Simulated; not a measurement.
## Sc (P6_3/mmc, 2 atoms in the cell): optical mode 1 E2g against strain, fitted and tested on a withheld row

System: Sc (P6_3/mmc, 2 atoms in the cell), 2 Sc in the cell. From the study “Sc (P6_3/mmc, 2 atoms in the cell) under uniaxial strain along c”.

Method: DFT LDA, scalar-relativistic, plane waves, PAW; PAW set soft_1. Settings shared by all rows: cutoff 420 eV, 15×15×8 k-mesh. These are harmonic frequencies at zero temperature: anharmonic shifts, linewidths and thermal expansion are left out. The PAW files were made for PBE; the program adapts parts of them to the functional of the run, but their partial waves stay those of PBE, an approximation that was not tested in this session. Only the zone centre was solved, so an instability at another wavevector cannot show here.

Optical modes are counted from below at rest and tracked from member to member by their patterns, and modes that stay within 0.3 cm⁻¹ of each other stand once; labels, where given, are those at rest; the edges not held and the atoms are relaxed in each cell; all runs use 15×15×8 k points and Methfessel-Paxton smearing of 0.2 eV.

Computed values, one withheld:

```csv
strain (%),optical mode 1 E2g (cm⁻¹)
-4,149.65
-3,?
-2,143.89
-1,140.71
0,137.46
1,134.17
2,130.88
3,127.63
4,124.46
```

Choose a law, fit it, and give the withheld optical mode 1 E2g (strain = -3 %).

**Law.** A mode that keeps its pattern shifts smoothly with strain, linearly at first; a cubic holds the slope and its change. In symbols, ω = c0 + c1 x + c2 x² + c3 x³, x in %, with optical mode 1 E2g in cm⁻¹.

**Fit.** Least squares on 8 rows gives c0 = 137.473, c1 = -3.2825, c2 = -0.025748 and c3 = 0.0083825.

```csv
strain (%),computed,fit,computed − fit
-4,149.65,149.655,-0.005
-2,143.89,143.868,0.022
-1,140.71,140.721,-0.011
0,137.46,137.473,-0.013
1,134.17,134.173,-0.003
2,130.88,130.872,0.008
3,127.63,127.620,0.010
4,124.46,124.468,-0.008
```

At zero strain the mode shifts by -3.28 cm⁻¹, or -2.39 %, for each percent of strain.

**Prediction.** At strain = -3 % the law predicts 146.862 cm⁻¹. The computed value is 146.91 cm⁻¹, 0.048 above the prediction (under 0.1 % of it). The row lies between fitted rows, so this is an interpolation. The miss is 4.2 times the rms residual of the fit, 0.011.

Measured cost of this study's runs, whether or not they are used above (LDA, Sc, 2 atoms, k-mesh 15×15×8, cutoff 420 eV), all on 4 threads of Intel Xeon at 2.50GHz (Skylake/Cascade Lake), shared host:

| run | runs | wall time |
| --- | --- | --- |
| cell relaxation | 11 | 13 to 39 s each |
| DFPT phonons | 9 | 38 to 61 s each |

[Logs are printed without paths, hosts, clocks, repeated set-up lines and the standing remarks that a program may print on its own settings, such as how far it seeks lower states.]

[Hosts, paths, dates, database ids (printed as entryN), source tags and the programs' standing remarks are cut or masked in the printed files.]
